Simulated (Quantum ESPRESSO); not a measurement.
# Angle-resolved view of monolayer GaS, part 3 of 8

How far below the vacuum do the levels of monolayer GaS lie, and where along the normal do they sit?

Quantum ESPRESSO 7.5; DFT, PBEsol, plane waves, ultrasoft GBRV pseudopotentials, scalar-relativistic (the session's first sound run).

So far. Step 2 (The crystal that the slab is cut from: self-consistent …): At this level the gap is 1.47 eV on the k-mesh of the self-consistent run, which can miss the band edges.

### Step 4. Projected DOS and spectra

projwfc.x splits the states by atom and shell, which the spectra need, since each shell has its own cross section.

Input file projwfc.in:

```
&projwfc
  prefix = 'pes'
  outdir = './tmp'
  filpdos = 'pes'
  ngauss = 0
  degauss = 0.00735
  DeltaE = 0.05
  Emin = -22.48
  Emax = 19.52
/
```

Run with:

```console
OMP_NUM_THREADS=1 mpirun -n 4 projwfc.x -nk 4 -in projwfc.in > projwfc.out
```

Log:

```text
[banner, memory and clock lines left out]
Program PROJWFC v.7.5 starts

          URL

     ./tmp/pes.save/

     IMPORTANT: XC functional enforced from input :
     Exchange-correlation= PBESOL
                           (   1   4  10   8   0   0   0)
     Any further DFT definition will be discarded
     Please, verify this is what you really want

     G-vector sticks info

     Check: negative core charge=   -0.000001

     Gaussian broadening (read from input): ngauss,degauss=   0    0.007350

     Calling projwave ....

  Problem Sizes
  natomwfc =           64
  nbnd     =           62
  nkstot   =           57
  npwx     =         5018
  nkb      =          144

     Atomic states used for projection
     (read from pseudopotential files):

     state #   1: atom   1 (Ga ), wfc  1 (l=1 m= 1)
     state #   2: atom   1 (Ga ), wfc  1 (l=1 m= 2)
     state #   3: atom   1 (Ga ), wfc  1 (l=1 m= 3)
     state #   4: atom   1 (Ga ), wfc  2 (l=2 m= 1)
     state #   5: atom   1 (Ga ), wfc  2 (l=2 m= 2)
     state #   6: atom   1 (Ga ), wfc  2 (l=2 m= 3)
     state #   7: atom   1 (Ga ), wfc  2 (l=2 m= 4)
     state #   8: atom   1 (Ga ), wfc  2 (l=2 m= 5)
     state #   9: atom   1 (Ga ), wfc  3 (l=0 m= 1)
     state #  10: atom   1 (Ga ), wfc  4 (l=1 m= 1)
     state #  11: atom   1 (Ga ), wfc  4 (l=1 m= 2)
     state #  12: atom   1 (Ga ), wfc  4 (l=1 m= 3)
     state #  13: atom   2 (Ga ), wfc  1 (l=1 m= 1)
     state #  14: atom   2 (Ga ), wfc  1 (l=1 m= 2)
     state #  15: atom   2 (Ga ), wfc  1 (l=1 m= 3)
     state #  16: atom   2 (Ga ), wfc  2 (l=2 m= 1)
[...]
state #  41: atom   4 (Ga ), wfc  2 (l=2 m= 2)
     state #  42: atom   4 (Ga ), wfc  2 (l=2 m= 3)
     state #  43: atom   4 (Ga ), wfc  2 (l=2 m= 4)
     state #  44: atom   4 (Ga ), wfc  2 (l=2 m= 5)
     state #  45: atom   4 (Ga ), wfc  3 (l=0 m= 1)
     state #  46: atom   4 (Ga ), wfc  4 (l=1 m= 1)
     state #  47: atom   4 (Ga ), wfc  4 (l=1 m= 2)
     state #  48: atom   4 (Ga ), wfc  4 (l=1 m= 3)
     state #  49: atom   5 (S  ), wfc  1 (l=0 m= 1)
     state #  50: atom   5 (S  ), wfc  2 (l=1 m= 1)
     state #  51: atom   5 (S  ), wfc  2 (l=1 m= 2)
     state #  52: atom   5 (S  ), wfc  2 (l=1 m= 3)
     state #  53: atom   6 (S  ), wfc  1 (l=0 m= 1)
     state #  54: atom   6 (S  ), wfc  2 (l=1 m= 1)
     state #  55: atom   6 (S  ), wfc  2 (l=1 m= 2)
     state #  56: atom   6 (S  ), wfc  2 (l=1 m= 3)
     state #  57: atom   7 (S  ), wfc  1 (l=0 m= 1)
     state #  58: atom   7 (S  ), wfc  2 (l=1 m= 1)
     state #  59: atom   7 (S  ), wfc  2 (l=1 m= 2)
     state #  60: atom   7 (S  ), wfc  2 (l=1 m= 3)
     state #  61: atom   8 (S  ), wfc  1 (l=0 m= 1)
     state #  62: atom   8 (S  ), wfc  2 (l=1 m= 1)
     state #  63: atom   8 (S  ), wfc  2 (l=1 m= 2)
     state #  64: atom   8 (S  ), wfc  2 (l=1 m= 3)

 k =   0.0000000000  0.0000000000  0.0000000000
==== e(   1) =   -87.22181 eV ====
     psi = 0.125*[#   2]+0.125*[#   3]+0.125*[#  14]+0.125*[#  15]+0.125*[#  26]
          +0.125*[#  27]+0.125*[#  38]+0.125*[#  39]
    |psi|^2 = 1.000
==== e(   2) =   -87.22181 eV ====
     psi = 0.125*[#   2]+0.125*[#   3]+0.125*[#  14]+0.125*[#  15]+0.125*[#  26]
          +0.125*[#  27]+0.125*[#  38]+0.125*[#  39]
    |psi|^2 = 1.000
==== e(   3) =   -87.22155 eV ====
     psi = 0.125*[#   2]+0.125*[#   3]+0.125*[#  14]+0.125*[#  15]+0.125*[#  26]
          +0.125*[#  27]+0.125*[#  38]+0.125*[#  39]
    |psi|^2 = 1.000
==== e(   4) =   -87.22155 eV ====
     psi = 0.125*[#   2]+0.125*[#   3]+0.125*[#  14]+0.125*[#  15]+0.125*[#  26]
          +0.125*[#  27]+0.125*[#  38]+0.125*[#  39]
    |psi|^2 = 1.000
==== e(   5) =   -87.22056 eV ====
     psi = 0.125*[#   2]+0.125*[#   3]+0.125*[#  14]+0.125*[#  15]+0.125*[#  26]
          +0.125*[#  27]+0.125*[#  38]+0.125*[#  39]
    |psi|^2 = 1.000
==== e(   6) =   -87.22056 eV ====
     psi = 0.125*[#   2]+0.125*[#   3]+0.125*[#  14]+0.125*[#  15]+0.125*[#  26]
          +0.125*[#  27]+0.125*[#  38]+0.125*[#  39]
    |psi|^2 = 1.000
==== e(   7) =   -87.22029 eV ====
     psi = 0.125*[#   2]+0.125*[#   3]+0.125*[#  14]+0.125*[#  15]+0.125*[#  26]
          +0.125*[#  27]+0.125*[#  38]+0.125*[#  39]
    |psi|^2 = 1.000
==== e(   8) =   -87.22029 eV ====
     psi = 0.125*[#   2]+0.125*[#   3]+0.125*[#  14]+0.125*[#  15]+0.125*[#  26]
          +0.125*[#  27]+0.125*[#  38]+0.125*[#  39]
    |psi|^2 = 1.000
==== e(   9) =   -87.18409 eV ====
     psi = 0.250*[#   1]+0.250*[#  13]+0.250*[#  25]+0.250*[#  37]
    |psi|^2 = 1.000
==== e(  10) =   -87.18361 eV ====
     psi = 0.250*[#   1]+0.250*[#  13]+0.250*[#  25]+0.250*[#  37]
    |psi|^2 = 1.000
==== e(  11) =   -87.17127 eV ====
     psi = 0.250*[#   1]+0.250*[#  13]+0.250*[#  25]+0.250*[#  37]
    |psi|^2 = 1.000
==== e(  12) =   -87.17121 eV ====
     psi = 0.250*[#   1]+0.250*[#  13]+0.250*[#  25]+0.250*[#  37]
    |psi|^2 = 1.000
==== e(  13) =    -8.03195 eV ====
     psi = 0.228*[#   4]+0.228*[#  16]+0.228*[#  28]+0.228*[#  40]+0.015*[#  49]
          +0.015*[#  53]+0.015*[#  57]+0.015*[#  61]+0.004*[#   9]+0.004*[#  21]
          +0.004*[#  33]+0.004*[#  45]+0.001*[#  10]+0.001*[#  22]+0.001*[#  34]
          +0.001*[#  46]+0.002*[#  50]+0.002*[#  54]+0.002*[#  58]+0.002*[#  62]

    |psi|^2 = 1.000
==== e(  14) =    -8.02648 eV ====
     psi = 0.233*[#   4]+0.233*[#  16]+0.233*[#  28]+0.233*[#  40]+0.011*[#  49]
          +0.011*[#  53]+0.011*[#  57]+0.011*[#  61]+0.003*[#   9]+0.003*[#  21]
          +0.003*[#  33]+0.003*[#  45]+0.002*[#  50]+0.002*[#  54]+0.002*[#  58]
          +0.002*[#  62]
    |psi|^2 = 1.000
==== e(  15) =    -7.89389 eV ====
     psi = 0.069*[#   7]+0.069*[#   8]+0.069*[#  19]+0.069*[#  20]+0.069*[#  31]
          +0.069*[#  32]+0.069*[#  43]+0.069*[#  44]+0.055*[#   5]+0.055*[#   6]
          +0.055*[#  17]+0.055*[#  18]+0.055*[#  29]+0.055*[#  30]+0.055*[#  41]
          +0.055*[#  42]
    |psi|^2 = 0.999
==== e(  16) =    -7.89389 eV ====
     psi = 0.069*[#   7]+0.069*[#   8]+0.069*[#  19]+0.069*[#  20]+0.069*[#  31]
          +0.069*[#  32]+0.069*[#  43]+0.069*[#  44]+0.055*[#   5]+0.055*[#   6]
          +0.055*[#  17]+0.055*[#  18]+0.055*[#  29]+0.055*[#  30]+0.055*[#  41]
          +0.055*[#  42]
    |psi|^2 = 0.999
[...]
psi = 0.069*[#   7]+0.069*[#   8]+0.069*[#  19]+0.069*[#  20]+0.069*[#  31]
          +0.069*[#  32]+0.069*[#  43]+0.069*[#  44]+0.055*[#   5]+0.055*[#   6]
          +0.055*[#  17]+0.055*[#  18]+0.055*[#  29]+0.055*[#  30]+0.055*[#  41]
          +0.055*[#  42]
[...]
psi = 0.069*[#   7]+0.069*[#   8]+0.069*[#  19]+0.069*[#  20]+0.069*[#  31]
          +0.069*[#  32]+0.069*[#  43]+0.069*[#  44]+0.055*[#   5]+0.055*[#   6]
[...]
+0.010*[#  44]
[...]
+0.009*[#  44]
[...]
+0.054*[#  57]+0.054*[#  61]
[...]
k =   0.0000000000  0.0000000000  0.0578225806
[...]
+0.125*[#  27]+0.125*[#  38]+0.125*[#  39]
[...]
+0.125*[#  27]+0.125*[#  38]+0.125*[#  39]
[...]
+0.125*[#  27]+0.125*[#  38]+0.125*[#  39]
[...]
+0.125*[#  27]+0.125*[#  38]+0.125*[#  39]
[...]
+0.125*[#  27]+0.125*[#  38]+0.125*[#  39]
[...]
+0.125*[#  27]+0.125*[#  38]+0.125*[#  39]
[...]
+0.125*[#  27]+0.125*[#  38]+0.125*[#  39]
[...]
+0.125*[#  27]+0.125*[#  38]+0.125*[#  39]
[...]
psi = 0.250*[#   1]+0.250*[#  13]+0.250*[#  25]+0.250*[#  37]
[...]
psi = 0.250*[#   1]+0.250*[#  13]+0.250*[#  25]+0.250*[#  37]
[...]
psi = 0.250*[#   1]+0.250*[#  13]+0.250*[#  25]+0.250*[#  37]
[...]
psi = 0.250*[#   1]+0.250*[#  13]+0.250*[#  25]+0.250*[#  37]
[...]
+0.053*[#  57]+0.053*[#  61]
[...]
k =   0.0000000000  0.0000000000 -0.1156451613
[...]
psi = 0.250*[#   1]+0.250*[#  13]+0.250*[#  25]+0.250*[#  37]
[...]
psi = 0.250*[#   1]+0.250*[#  13]+0.250*[#  25]+0.250*[#  37]
[...]
psi = 0.250*[#   1]+0.250*[#  13]+0.250*[#  25]+0.250*[#  37]
[...]
psi = 0.250*[#   1]+0.250*[#  13]+0.250*[#  25]+0.250*[#  37]
[...]
k =   0.0000000000  0.0962250449  0.0000000000
[...]
psi = 0.250*[#   1]+0.250*[#  13]+0.250*[#  25]+0.250*[#  37]
[...]
psi = 0.250*[#   1]+0.250*[#  13]+0.250*[#  25]+0.250*[#  37]
[...]
psi = 0.250*[#   1]+0.250*[#  13]+0.250*[#  25]+0.250*[#  37]
[...]
psi = 0.250*[#   1]+0.250*[#  13]+0.250*[#  25]+0.250*[#  37]
[...]
+0.002*[#  58]+0.002*[#  62]
[...]
+0.002*[#  49]+0.002*[#  53]+0.002*[#  57]+0.002*[#  61]
[...]
+0.004*[#  34]+0.004*[#  46]
[...]
+0.002*[#  34]+0.002*[#  46]
[...]
+0.002*[#  43]+0.002*[#  44]+0.002*[#  47]+0.002*[#  48]
[...]
+0.001*[#  43]+0.001*[#  44]+0.001*[#  47]+0.001*[#  48]
[...]
+0.002*[#  57]+0.002*[#  61]
[...]
+0.006*[#  34]+0.006*[#  46]
[...]
+0.007*[#  10]+0.007*[#  22]+0.007*[#  34]+0.007*[#  46]
[...]
+0.002*[#  47]+0.002*[#  48]
[...]
+0.010*[#  59]+0.010*[#  60]+0.010*[#  63]+0.010*[#  64]
[...]
+0.004*[#  47]+0.004*[#  48]
[...]
+0.002*[#  58]+0.002*[#  62]
[...]
+0.001*[#  57]+0.001*[#  61]
[...]
+0.002*[#  57]+0.002*[#  61]
[...]
k =   0.0000000000  0.0962250449  0.0578225806
[...]
+0.003*[#  34]+0.003*[#  46]
[...]
+0.002*[#  34]+0.002*[#  46]
[...]
+0.001*[#  50]+0.001*[#  54]+0.001*[#  58]+0.001*[#  62]
[...]
+0.002*[#  35]+0.002*[#  36]+0.002*[#  47]+0.002*[#  48]
[...]
+0.001*[#  35]+0.001*[#  36]+0.001*[#  47]+0.001*[#  48]
[...]
[... cut ...]
  52]+0.007*[#  55]+0.007*[#  56]+0.007*[#  59]
[...]
+0.004*[#  33]+0.004*[#  45]
[...]
+0.002*[#  63]+0.002*[#  64]
[...]
+0.002*[#  58]+0.002*[#  62]
[...]
+0.002*[#  57]+0.002*[#  61]
[...]
+0.001*[#  34]+0.001*[#  46]
[...]
+0.002*[#  33]+0.002*[#  45]
[...]
+0.003*[#  33]+0.003*[#  45]
[...]
+0.003*[#  33]+0.003*[#  45]
[...]
k =   0.2500000000  0.5292377467 -0.1156451613
[...]
+0.125*[#  27]+0.125*[#  38]+0.125*[#  39]
[...]
+0.125*[#  27]+0.125*[#  38]+0.125*[#  39]
[...]
+0.125*[#  27]+0.125*[#  38]+0.125*[#  39]
[...]
+0.125*[#  27]+0.125*[#  38]+0.125*[#  39]
[...]
psi = 0.250*[#   1]+0.250*[#  13]+0.250*[#  25]+0.250*[#  37]
[...]
psi = 0.250*[#   1]+0.250*[#  13]+0.250*[#  25]+0.250*[#  37]
[...]
psi = 0.250*[#   1]+0.250*[#  13]+0.250*[#  25]+0.250*[#  37]
[...]
psi = 0.250*[#   1]+0.250*[#  13]+0.250*[#  25]+0.250*[#  37]
[...]
+0.002*[#  36]+0.002*[#  47]+0.002*[#  48]
[...]
+0.002*[#  36]+0.002*[#  47]+0.002*[#  48]
[...]
+0.003*[#  36]+0.003*[#  47]+0.003*[#  48]
[...]
+0.003*[#  36]+0.003*[#  47]+0.003*[#  48]
[...]
psi = 0.247*[#   4]+0.247*[#  16]+0.247*[#  28]+0.247*[#  40]
[...]
psi = 0.247*[#   4]+0.247*[#  16]+0.247*[#  28]+0.247*[#  40]
[...]
+0.017*[#  42]
[...]
+0.017*[#  42]
[...]
+0.030*[#  44]
[...]
psi = 0.094*[#   5]+0.094*[#   6]+0.094*[#  17]+0.094*[#  18]+0.094*[#  29]
[...]
+0.030*[#  44]
[...]
psi = 0.086*[#   5]+0.086*[#   6]+0.086*[#  17]+0.086*[#  18]+0.086*[#  29]
[...]
+0.039*[#  44]
    |psi|^2 = 1.000
==== e(  30) =    -7.68870 eV ====
     psi = 0.086*[#   5]+0.086*[#   6]+0.086*[#  17]+0.086*[#  18]+0.086*[#  29]
[...]
+0.039*[#  44]
    |psi|^2 = 1.000
==== e(  31) =    -7.55443 eV ====
     psi = 0.248*[#   4]+0.248*[#  16]+0.248*[#  28]+0.248*[#  40]
    |psi|^2 = 1.000
==== e(  32) =    -7.55443 eV ====
     psi = 0.248*[#   4]+0.248*[#  16]+0.248*[#  28]+0.248*[#  40]
    |psi|^2 = 1.000
==== e(  33) =    -5.31432 eV ====
     psi = 0.173*[#  49]+0.173*[#  53]+0.173*[#  57]+0.173*[#  61]+0.020*[#  11]
[...]
+0.003*[#  33]+0.003*[#  45]
    |psi|^2 = 0.999
==== e(  34) =    -5.31432 eV ====
     psi = 0.173*[#  49]+0.173*[#  53]+0.173*[#  57]+0.173*[#  61]+0.020*[#  11]
[...]
+0.003*[#  33]+0.003*[#  45]
    |psi|^2 = 0.999
==== e(  35) =    -5.19208 eV ====
     psi = 0.176*[#  49]+0.176*[#  53]+0.176*[#  57]+0.176*[#  61]+0.018*[#  11]
[...]
+0.008*[#  32]+0.008*[#  43]+0.008*[#  44]+0.002*[#   9]+0.002*[#  21]
          +0.002*[#  33]+0.002*[#  45]+0.001*[#  10]+0.001*[#  22]+0.001*[#  34]
          +0.001*[#  46]
    |psi|^2 = 0.999
==== e(  36) =    -5.19208 eV ====
     psi = 0.176*[#  49]+0.176*[#  53]+0.176*[#  57]+0.176*[#  61]+0.018*[#  11]
          +0.018*[#  12]+0.018*[#  23]+0.018*[#  24]+0.018*[#  35]+0.018*[#  36]
          +0.018*[#  47]+0.018*[#  48]+0.009*[#   5]+0.009*[#   6]+0.009*[#  17]
          +0.009*[#  18]+0.009*[#  29]+0.009*[#  30]+0.009*[#  41]+0.009*[#  42]
          +0.008*[#   7]+0.008*[#   8]+0.008*[#  19]+0.008*[#  20]+0.008*[#  31]
          +0.008*[#  32]+0.008*[#  43]+0.008*[#  44]+0.002*[#   9]+0.002*[#  21]
          +0.002*[#  33]+0.002*[#  45]+0.001*[#  10]+0.001*[#  22]+0.001*[#  34]
          +0.001*[#  46]
    |psi|^2 = 0.999
==== e(  37) =    -0.44784 eV ====
     psi = 0.140*[#   9]+0.140*[#  21]+0.140*[#  33]+0.140*[#  45]+0.050*[#  51]
          +0.050*
```

It took 2.6 s on 4 MPI ranks of Intel Xeon 6975P-C (Granite Rapids), shared host.

This step gave:

| Quantity | Value |
| --- | --- |
| zero of energy | valence-band maximum |
| gap from the DOS mesh | 1.468 eV |
| share of occupied states in no projected shell | 0.0024 of the occupied states in the window |

The DOS has structure finer than the step of the table below, so its rows give means over 0.5 eV, whole bins alone (the curve runs from -16.8 to 5.36 eV). Peaks (eV: height): total -14.64: 91.9, 5.06: 11.7; S 3p -6.54: 3.33, -4.24: 4.22, -3.64: 3.56, -2.44: 6.8; Ga 4p -6.54: 1.47, -4.24: 2.07, 2.26: 2.58, 5.06: 6.40; S 3s -15.04: 3.33, -12.24: 5.36, -6.54: 0.688; Ga 4s -7.34: 2.44, -6.54: 3.06, -4.54: 0.584, 2.96: 2.62.

DOS against E, zero at the valence-band maximum; means over each step; values in states/eV/cell:

```
E (eV)    total     S 3p    Ga 4p     S 3s    Ga 4s    Ga 3d
 -16.0        0        0        0        0        0        0
 -15.5   0.0912   3.2e-4  0.00136  0.00973   2.8e-4   0.0793
 -15.0     33.7    0.118    0.299     1.65    0.118     31.5
 -14.5     46.2    0.107   0.0507    0.116   0.0488     45.9
 -14.0     1.12   0.0201   0.0775    0.590    0.213    0.216
 -13.5     2.60   0.0651    0.320     1.45    0.365    0.395
 -13.0     3.52   0.0917    0.507     2.09    0.342    0.488
 -12.5     6.15   0.0841    0.935     4.03    0.284    0.814
 -12.0     2.66   0.0141    0.405     1.84   0.0433    0.358
 -11.5   2.8e-4        0   4.1e-5   2.0e-4        0        0
 -11.0        0        0        0        0        0        0
 -10.5        0        0        0        0        0        0
 -10.0        0        0        0        0        0        0
  -9.5        0        0        0        0        0        0
  -9.0        0        0        0        0        0        0
  -8.5        0        0        0        0        0        0
  -8.0  0.00500  0.00219   2.9e-4   4.1e-5  0.00242        0
  -7.5     2.50     1.03    0.108   0.0514     1.28  0.00845
  -7.0     3.08     1.17    0.295    0.217     1.37   0.0141
  -6.5     5.75     2.30    0.967    0.439     1.99   0.0200
  -6.0     1.41    0.740    0.175   0.0923    0.384  0.00754
  -5.5    0.856    0.455   0.0855   0.0830    0.221  0.00534
  -5.0     1.04    0.582    0.183   0.0788    0.181  0.00558
  -4.5     4.00     2.48    0.975    0.158    0.355   0.0180
  -4.0     5.22     3.19     1.51    0.170    0.303   0.0212
  -3.5     4.83     3.32     1.22   0.0926    0.153   0.0237
  -3.0     7.14     5.26     1.53    0.121    0.154   0.0367
  -2.5     7.86     6.20     1.32    0.153    0.102   0.0386
  -2.0     5.08     3.50     1.23   0.0534    0.238   0.0264
  -1.5     3.34     1.95     1.03   0.0400    0.269   0.0133
  -1.0     2.60     1.55    0.748   0.0287    0.240  0.00806
  -0.5     1.07    0.706    0.240   0.0137   0.0906  0.00371
   0.0    0.225    0.158   0.0440  0.00258   0.0172   8.4e-4
   0.5        0   3.0e-5   7.6e-6        0        0        0
   1.0   1.9e-4   4.3e-5   9.3e-5   2.1e-5   1.2e-5        0
   1.5    0.577    0.144    0.246   0.0503   0.0838  0.00167
   2.0     3.72     1.12     1.45    0.209    0.592   0.0102
   2.5     5.17     1.62     1.53    0.234     1.36  0.00979
   3.0     5.64     1.74     1.10    0.211     2.21  0.00496
   3.5     1.11    0.252    0.397   0.0533    0.294  0.00107
   4.0     4.40    0.660     2.34    0.231    0.222  0.00550
   4.5     6.40     1.05     3.33    0.290    0.393  0.00601
   5.0     9.14     1.71     4.95    0.233    0.438  0.00840
```

[end of part 3 of 8]

[Logs are printed without paths, hosts, clocks, repeated set-up lines and the standing remarks that a program may print on its own settings, such as how far it seeks lower states.]

[Hosts, paths, dates, database ids (printed as entryN), source tags and the programs' standing remarks are cut or masked in the printed files.]

[Maps of the electrostatic potential energy from the unnamed code leave out the sawtooth potential of an applied field or a dipole correction, so their vacuum need not be flat; work functions include it.]
